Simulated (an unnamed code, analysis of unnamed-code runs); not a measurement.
# LaNbO4 (C2/c): the host for defect calculations, part 3 of 3

Aim: the runs on the perfect crystal LaNbO4 (C2/c) that a defect calculation needs first.

unnamed code; plane-wave PAW DFT, LDA; single point of the host's primitive cell on a dense mesh (the session's first sound run).

So far: The structure; Primitive cell on a dense mesh; Self-consistent run; Defect free supercell relaxed from its symmetric sites.

## 5. Defect free supercell relaxed from displaced atoms

This step: plane-wave PAW DFT, LDA; relaxation of the defect-free supercell from random displacements, a test of the host's stability (unnamed code).

The input, pristine.rattled/input.yaml:

```yaml
crystal:
  lattice:
    - [-3.2996859338, 11.2667531618, 3.8901159243]
    - [7.7159222144, 0.0, 7.91883773]
    - [7.157647041, 11.2667531618, 0.0693029407]
  atoms:
    - { symbol: La, position: [0.0592742028, 0.3453628986, 0.3092742028] }
    - { symbol: La, position: [0.0592742028, 0.3453628986, 0.8092742028] }
    - { symbol: La, position: [0.5592742028, 0.0953628986, 0.3092742028] }
    - { symbol: La, position: [0.5592742028, 0.0953628986, 0.8092742028] }
    - { symbol: La, position: [0.4407257972, 0.4046371014, 0.1907257972] }
    - { symbol: La, position: [0.4407257972, 0.4046371014, 0.6907257972] }
    - { symbol: La, position: [0.9407257972, 0.1546371014, 0.1907257972] }
    - { symbol: La, position: [0.9407257972, 0.1546371014, 0.6907257972] }
    - { symbol: Nb, position: [0.3259367333, 0.2120316334, 0.0759367333] }
    - { symbol: Nb, position: [0.3259367333, 0.2120316334, 0.5759367333] }
    - { symbol: Nb, position: [0.8259367333, 0.4620316334, 0.0759367333] }
    - { symbol: Nb, position: [0.8259367333, 0.4620316334, 0.5759367333] }
    - { symbol: Nb, position: [0.1740632667, 0.0379683666, 0.4240632667] }
    - { symbol: Nb, position: [0.1740632667, 0.0379683666, 0.9240632667] }
    - { symbol: Nb, position: [0.6740632667, 0.2879683666, 0.4240632667] }
    - { symbol: Nb, position: [0.6740632667, 0.2879683666, 0.9240632667] }
    - { symbol: O, position: [0.2517589787, 0.0251133602, 0.2177622969] }
    - { symbol: O, position: [0.2517589787, 0.0251133602, 0.7177622969] }
    - { symbol: O, position: [0.7517589787, 0.2751133602, 0.2177622969] }
    - { symbol: O, position: [0.7517589787, 0.2751133602, 0.7177622969] }
    - { symbol: O, position: [0.4677622969, 0.365126002, 0.0017589787] }
    - { symbol: O, position: [0.4677622969, 0.365126002, 0.5017589787] }
    - { symbol: O, position: [0.9677622969, 0.115126002, 0.0017589787] }
    - { symbol: O, position: [0.9677622969, 0.115126002, 0.5017589787] }
    - { symbol: O, position: [0.2482410213, 0.2248866398, 0.2822377031] }
    - { symbol: O, position: [0.2482410213, 0.2248866398, 0.7822377031] }
    - { symbol: O, position: [0.7482410213, 0.4748866398, 0.2822377031] }
    - { symbol: O, position: [0.7482410213, 0.4748866398, 0.7822377031] }
    - { symbol: O, position: [0.0322377031, 0.384873998, 0.4982410213] }
    - { symbol: O, position: [0.0322377031, 0.384873998, 0.9982410213] }
[... 60 atom lines left out ...]
    - { symbol: O, position: [0.6091219944, 0.7764319237, 0.0964365192] }
    - { symbol: O, position: [0.6091219944, 0.7764319237, 0.5964365192] }
    - { symbol: O, position: [0.3464365192, 0.9957888194, 0.3591219944] }
    - { symbol: O, position: [0.3464365192, 0.9957888194, 0.8591219944] }
    - { symbol: O, position: [0.8464365192, 0.7457888194, 0.3591219944] }
    - { symbol: O, position: [0.8464365192, 0.7457888194, 0.8591219944] }
basis:
  ecutwfc: 420
  xc_grid: 2
hamiltonian:
  xc: lda
kpoints:
  mp_grid: { grid: [1, 1, 1] }
scf:
  occupations: { method: fermi_dirac, width: 0.01 }
  max_iter: 80
output:
  forces: true
relax:
  f_tol: 0.01
  max_steps: 120
  random_displacement: { amplitude: 0.08, seed: 57 }
checkpoint:
  write: "../pristine.rattled.run"
  compress: false
  write_wavefunctions: false
  write_every: 100000
```

The run is started by

```bash
$ dft run input.yaml --threads 4 --pin off --max-ram 15073MiB --backend cpu --events-out ev --progress --plain --runs-dir out
```

Numbers of over 12 decimals in the logs are rounded to 6 here.

The log of the run:

```text
[...]
Crystal: 96 atoms, lattice volume = 1265.155 Å³
Basis set: ecut = 420 eV, 24725 PW (Γ), exchange–correlation on 180×150×180 points (8 copies of the dense FFT grid, shifted against one another)
Bands: 480, of which v1, the nominal top of the filled ones, is band 384 counted from 1 (383 counted from 0)
Symmetry: 1 space group operations
k-points: 1
[...]
SCF iter   1: F=—  HF=-203980.130958 eV  |F-HF|=—  |Δ(HF+E_count)|=         —  Δρ=1.77e-2  dr2=3.67e0  ethr=1.77e-3  ⟨swp⟩=6.0  Hψ=1768  notcnv=0  defer=68
[...]
SCF iter   8: F=-203979.305022 eV  HF=-203979.305022 eV  |F-HF|=3.38e-7  |Δ(HF+E_count)|=   1.40e-5  Δρ=1.42e-5  dr2=2.40e-6  ethr=3.26e-10  ⟨swp⟩=4.0  Hψ=1889  notcnv=0
SCF 1 converged in 8 iterations: F = -203979.305022 eV  dr2 = 2.40e-6
[...]
relax step   1: F+E_penalty+E_count = -203979.30502185 eV  Δ(F+E_penalty+E_count) = +0.000e0 eV  max|allowed force component| = 4.135e0 eV/Å  Δτ_max = 0.0000 Å  (8 SCF iters, dr2 threshold 2.50e-6 eV, accepted)
[...]
relax step   2: F+E_penalty+E_count = -203982.27576100 eV  Δ(F+E_penalty+E_count) = -2.971e0 eV  max|allowed force component| = 1.937e0 eV/Å  Δτ_max = 0.1975 Å  (7 SCF iters, dr2 threshold 1.00e-4 eV, accepted)
relax step   3: F+E_penalty+E_count = -203984.03045122 eV  Δ(F+E_penalty+E_count) = -1.755e0 eV  max|allowed force component| = 2.015e-1 eV/Å  Δτ_max = 0.1240 Å  (7 SCF iters, dr2 threshold 1.00e-4 eV, accepted)
relax step   4: F+E_penalty+E_count = -203984.05238440 eV  Δ(F+E_penalty+E_count) = -2.193e-2 eV  max|allowed force component| = 3.297e-2 eV/Å  Δτ_max = 0.0309 Å  (7 SCF iters, dr2 threshold 2.54e-6 eV, accepted)
SCF iter   1: F=—  HF=-203984.051172 eV  |F-HF|=—  |Δ(HF+E_count)|=         —  Δρ=3.13e-4  dr2=7.16e-4  ethr=9.84e-7  ⟨swp⟩=2.0  Hψ=895  notcnv=0  defer=90
[...]
SCF iter   7: F=-203984.052995 eV  HF=-203984.052995 eV  |F-HF|=1.60e-9  |Δ(HF+E_count)|=   1.38e-8  Δρ=7.30e-7  dr2=9.08e-9  ethr=1.30e-11  ⟨swp⟩=4.0  Hψ=1253  notcnv=0
SCF 5 converged in 7 iterations: F = -203984.052995 eV  dr2 = 9.08e-9
relax step   5: F+E_penalty+E_count = -203984.05299534 eV  Δ(F+E_penalty+E_count) = -6.109e-4 eV  max|allowed force component| = 3.892e-3 eV/Å  Δτ_max = 0.0057 Å  (7 SCF iters, accepted)
SCF converged after 7 iterations
Free energy (F): -203984.052995 eV
[...]
Internal energy: -203984.052995 eV  (E = F + TS)
E sigma→0 (E₀):  -203984.052995 eV
Fermi energy:    11.150692 eV
[...]
--- Forces (eV/Å), atoms counted from 1 ---
  atom   1  La    -0.00041612    -0.00074225     0.00024088
  atom   2  La     0.00043112    -0.00088543     0.00015603
  atom   3  La     0.00221399    -0.00112448    -0.00087922
  atom   4  La     0.00054013    -0.00004061     0.00239415
  atom   5  La    -0.00180582     0.00051088    -0.00000474
  atom   6  La    -0.00169183    -0.00032864    -0.00009019
  atom   7  La     0.00008586     0.00144596    -0.00151573
  atom   8  La    -0.00092196     0.00190236    -0.00100843
  atom   9  Nb     0.00199785     0.00083904     0.00047797
  atom  10  Nb     0.00008165    -0.00119363    -0.00040991
  atom  11  Nb     0.00205283     0.00035141     0.00002454
  atom  12  Nb     0.00133348     0.00270756     0.00144742
  atom  13  Nb    -0.00285879     0.00164010     0.00127581
  atom  14  Nb    -0.00169211    -0.00013480    -0.00061874
  atom  15  Nb    -0.00389201    -0.00189578     0.00020605
  atom  16  Nb    -0.00209344     0.00110452    -0.00125941
  atom  17  O     -0.00117423     0.00167710    -0.00160548
  atom  18  O     -0.00120169     0.00022692     0.00077503
  atom  19  O     -0.00140787     0.00137952    -0.00031096
  atom  20  O      0.00046543    -0.00114976     0.00067157
  atom  21  O     -0.00272388    -0.00239488    -0.00031212
  atom  22  O     -0.00041961    -0.00056547     0.00011208
  atom  23  O     -0.00114349    -0.00068144    -0.00006140
  atom  24  O     -0.00223106    -0.00226841    -0.00143406
  atom  25  O      0.00171188    -0.00189335    -0.00076291
  atom  26  O      0.00218165    -0.00114508     0.00067480
  atom  27  O      0.00136630    -0.00070493     0.00053931
  atom  28  O      0.00093861    -0.00165725     0.00122833
  atom  29  O      0.00147800     0.00092667     0.00097956
  atom  30  O      0.00154594     0.00189393     0.00141077
  atom  31  O      0.00222246     0.00167425    -0.00000502
  atom  32  O      0.00248933     0.00129759     0.00088248
  atom  33  O      0.00220932     0.00234124    -0.00048585
  atom  34  O      0.00031553     0.00076609     0.00044129
  atom  35  O      0.00210360     0.00094846    -0.00124373
  atom  36  O      0.00119981     0.00148350    -0.00152672
  atom  37  O      0.00234697    -0.00129824    -0.00122876
  atom  38  O      0.00165850    -0.00032087     0.00041126
  atom  39  O     -0.00045900    -0.00084146     0.00023397
  atom  40  O      0.00154691    -0.00054579     0.00027820
[...]
atom  85  O      0.00101446    -0.00159145    -0.00127647
  atom  86  O      0.00125770    -0.00107543     0.00031688
  atom  87  O     -0.00054215     0.00019526    -0.00121157
  atom  88  O      0.00184129    -0.00144489    -0.00118150
  atom  89  O     -0.00144189    -0.00064042     0.00074446
  atom  90  O     -0.00135740    -0.00345363     0.00016547
  atom  91  O     -0.00235905    -0.00272796    -0.00059458
  atom  92  O     -0.00207945    -0.00044122    -0.00003670
  atom  93  O      0.00142582    -0.00041496     0.00096835
  atom  94  O     -0.00053710     0.00039207    -0.00107772
  atom  95  O     -0.00248099     0.00154499     0.00088915
  atom  96  O     -0.00252845     0.00142477    -0.00012827
  max |Σ_I F_I| component: 2.47e-5 eV/Å
--- Relaxed structure (5 steps of the walk, 5 accepted, 0 SCFs on fresh bases) ---
  F+E_penalty+E_count = -203984.05299534 eV   max|allowed force component| = 3.892e-3 eV/Å
  atoms:
    - { symbol: La, position: [0.059892, 0.345731, 0.308728] }
    - { symbol: La, position: [0.059889, 0.345737, 0.808726] }
    - { symbol: La, position: [0.559927, 0.095744, 0.308689] }
    - { symbol: La, position: [0.559869, 0.095707, 0.808745] }
    - { symbol: La, position: [0.441172, 0.405135, 0.190088] }
    - { symbol: La, position: [0.441162, 0.405128, 0.690102] }
    - { symbol: La, position: [0.941193, 0.155153, 0.190041] }
    - { symbol: La, position: [0.941175, 0.155130, 0.690069] }
    - { symbol: Nb, position: [0.326487, 0.212473, 0.075206] }
    - { symbol: Nb, position: [0.326486, 0.212459, 0.575206] }
    - { symbol: Nb, position: [0.826495, 0.462494, 0.075187] }
    - { symbol: Nb, position: [0.826475, 0.462452, 0.575210] }
    - { symbol: Nb, position: [0.174603, 0.038400, 0.423584] }
    - { symbol: Nb, position: [0.174591, 0.038397, 0.923588] }
    - { symbol: Nb, position: [0.674589, 0.288397, 0.423605] }
    - { symbol: Nb, position: [0.674573, 0.288397, 0.923593] }
    - { symbol: O, position: [0.252312, 0.025640, 0.217004] }
    - { symbol: O, position: [0.252340, 0.025620, 0.717002] }
    - { symbol: O, position: [0.752331, 0.275658, 0.216965] }
    - { symbol: O, position: [0.752341, 0.275611, 0.716988] }
    - { symbol: O, position: [0.468211, 0.365525, 0.001273] }
    - { symbol: O, position: [0.468228, 0.365499, 0.501254] }
    - { symbol: O, position: [0.968204, 0.115519, 0.001241] }
    - { symbol: O, position: [0.968214, 0.115534, 0.501268] }
    - { symbol: O, position: [0.248774, 0.225237, 0.281780] }
    - { symbol: O, position: [0.248758, 0.225229, 0.781781] }
    - { symbol: O, position: [0.748761, 0.475232, 0.281781] }
    - { symbol: O, position: [0.748740, 0.475225, 0.781792] }
    - { symbol: O, position: [0.032870, 0.385341, 0.497549] }
    - { symbol: O, position: [0.032865, 0.385361, 0.997525] }
    - { symbol: O, position: [0.532897, 0.135342, 0.497509] }
    - { symbol: O, position: [0.532859, 0.135338, 0.997526] }
    - { symbol: O, position: [0.391564, 0.223886, 0.402853] }
    - { symbol: O, position: [0.391540, 0.223890, 0.902869] }
    - { symbol: O, position: [0.891594, 0.473916, 0.402834] }
    - { symbol: O, position: [0.891587, 0.473944, 0.902824] }
    - { symbol: O, position: [0.154121, 0.254689, 0.140383] }
    - { symbol: O, position: [0.154097, 0.254641, 0.640416] }
    - { symbol: O, position: [0.654090, 0.004658, 0.140413] }
    - { symbol: O, position: [0.654096, 0.004658, 0.640408] }
    - { symbol: O, position: [0.109484, 0.026954, 0.095951] }
    - { symbol: O, position: [0.109539, 0.026976, 0.595921] }
    - { symbol: O, position: [0.609516, 0.276977, 0.095931] }
    - { symbol: O, position: [0.609536, 0.276991, 0.595931] }
    - { symbol: O, position: [0.346976, 0.496186, 0.358405] }
    - { symbol: O, position: [0.346978, 0.496232, 0.858382] }
    - { symbol: O, position: [0.846992, 0.246210, 0.358353] }
    - { symbol: O, position: [0.846964, 0.246209, 0.858377] }
    - { symbol: La, position: [0.059871, 0.845721, 0.308751] }
    - { symbol: La, position: [0.059923, 0.845733, 0.808696] }
    - { symbol: La, position: [0.559909, 0.595711, 0.308728] }
    - { symbol: La, position: [0.559893, 0.595739, 0.808724] }
    - { symbol: La, position: [0.441165, 0.905118, 0.190083] }
    - { symbol: La, position: [0.441188, 0.905125, 0.690062] }
    - { symbol: La, position: [0.941181, 0.655147, 0.190078] }
    - { symbol: La, position: [0.941173, 0.655137, 0.690069] }
    - { symbol: Nb, position: [0.326474, 0.712455, 0.075222] }
    - { symbol: Nb, position: [0.326501, 0.712450, 0.575170] }
    - { symbol: Nb, position: [0.826481, 0.962460, 0.075186] }
    - { symbol: Nb, position: [0.826486, 0.962474, 0.575203] }
    - { symbol: Nb, position: [0.174582, 0.538391, 0.423619] }
    - { symbol: Nb, position: [0.174589, 0.538423, 0.923594] }
    - { symbol: Nb, position: [0.674575, 0.788404, 0.423591] }
    - { symbol: Nb, position: [0.674582, 0.788397, 0.923608] }
    - { symbol: O, position: [0.252312, 0.525613, 0.217016] }
    - { symbol: O, position: [0.252325, 0.525637, 0.717018] }
    - { symbol: O, position: [0.752321, 0.775634, 0.216998] }
    - { symbol: O, position: [0.752316, 0.775636, 0.716987] }
    - { symbol: O, position: [0.468199, 0.865516, 0.001270] }
    - { symbol: O, position: [0.468234, 0.865496, 0.501218] }
    - { symbol: O, position: [0.968232, 0.615537, 0.001253] }
    - { symbol: O, position: [0.968211, 0.615501, 0.501279] }
[...]
- { symbol: O, position: [0.154105, 0.754685, 0.140415] }
    - { symbol: O, position: [0.154104, 0.754634, 0.640408] }
    - { symbol: O, position: [0.654122, 0.504724, 0.140366] }
    - { symbol: O, position: [0.654108, 0.504667, 0.640400] }
    - { symbol: O, position: [0.109500, 0.526975, 0.095951] }
    - { symbol: O, position: [0.109550, 0.526978, 0.595948] }
    - { symbol: O, position: [0.609540, 0.776994, 0.095935] }
    - { symbol: O, position: [0.609497, 0.776973, 0.595940] }
    - { symbol: O, position: [0.346978, 0.996164, 0.358390] }
    - { symbol: O, position: [0.346994, 0.996224, 0.858362] }
    - { symbol: O, position: [0.846952, 0.746204, 0.358406] }
    - { symbol: O, position: [0.846983, 0.746236, 0.858361] }
```

It took 74 s on 4 threads of Arm Neoverse V1, shared host; peak memory 2 GiB.

The steps of the relaxation:

| step | energy less that of the first step (eV) | largest force component (eV/Å) |
| --- | --- | --- |
| 1 | 0.0000 | 4.1350 |
| 2 | -2.9707 | 1.9371 |
| 3 | -4.7254 | 0.2015 |
| 4 | -4.7474 | 0.0330 |
| 5 | -4.7480 | 0.0039 |

The relaxation ends 49 meV an atom lower than the displaced start, with a largest force component of 0.0039 eV/Å.

## 6. Summary of results

- supercell relaxed in its symmetry less the displaced and relaxed one: 0.000 eV
- energy an atom at the zone centre alone less that on the dense mesh: 0.000 eV

What this shows: Step 5: The energy fell by 4.748 eV from the randomly displaced start; the atoms end within 0.005 Å of the sites as typed, once the mean shift is taken out. The displaced cell ends within 0.01 eV of the symmetric one relaxed in its symmetry, so no lower structure shows in this supercell. All at zero temperature.

[Logs are printed without paths, hosts, clocks, repeated set-up lines and the standing remarks that a program may print on its own settings, such as how far it seeks lower states.]

[Hosts, paths, dates, database ids (printed as entryN), source tags and the programs' standing remarks are cut or masked in the printed files.]

[Runs of the host that timed out are not shown.]

[For some hosts the program warned that the k-mesh of the response run may be too coarse for force constants and the static dielectric constant; such warnings are not always shown.]
